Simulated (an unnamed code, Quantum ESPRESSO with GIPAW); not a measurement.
# Two fields, one site: δ_iso and P_Q of 43Ca in CaF2

The line of one Ca site of CaF2 (atom 1; CaF7; site symmetry m) is simulated from calculated parameters (GIPAW shift with PBEsol, against aqueous Ca2+; field gradient by the unnamed code). Under fast MAS the central transition of 43Ca (spin 7/2, |γ|/2π = 2.8689 MHz/T) has its centre of gravity at -25.99 ppm at 9.4 T and at -7.62 ppm at 16.4 T. The cell is the Pmc2_1 form of a database entry, atoms relaxed, static and at 0 K.

**Task.** Recover the isotropic shift and the quadrupolar product P_Q. What does that say of C_Q?

1. The centre of gravity is δ_cg = δ_iso − (3/40) F (P_Q/ν0)² × 10⁶, with F = [I(I+1) − 3/4]/[I²(2I−1)²] = 0.03401: a straight line in 1/ν0².

2. ν0 = 26.97 and 47.05 MHz, so 1/ν0² = 1.3750e-03 and 4.5173e-04 MHz⁻².

3. The slope is (-25.99 + 7.62) / (1.3750e-03 − 4.5173e-04) = -1.9896e+04 ppm MHz², and the intercept δ_iso = -7.62 − slope × 4.5173e-04 = 1.4 ppm.

4. P_Q = √(−slope / [(3/40) F × 10⁶]) = 2.79 MHz.

5. P_Q = |C_Q|√(1 + η²/3), so |C_Q| lies between 2.42 (η = 1) and 2.79 MHz (η = 0); the shape of the line settles η. The calculation has |C_Q| = 2.59 MHz, η_Q = 0.71 and δ_iso = 1.4 ppm. Reading the 9.4 T position as the shift would be off by -27.4 ppm.

Measured cost of this study's runs, whether or not they are used above (PBEsol, CaF2, 6 atoms, k-mesh 5×4×3), on shared hosts:

| program | run | cutoff | hardware | wall time |
| --- | --- | --- | --- | --- |
| unnamed code | SCF and fields at the nuclei | 420 eV | 4 threads of Arm Neoverse V1 | 1.4 s |

Each time is that of one step. Some steps read the files of earlier runs, which need not all be listed here.

[Hosts, paths, dates, database ids (printed as entryN), source tags and the programs' standing remarks are cut or masked in the printed files.]

[This study's Quantum ESPRESSO runs used a patched development version (8.0dev).]
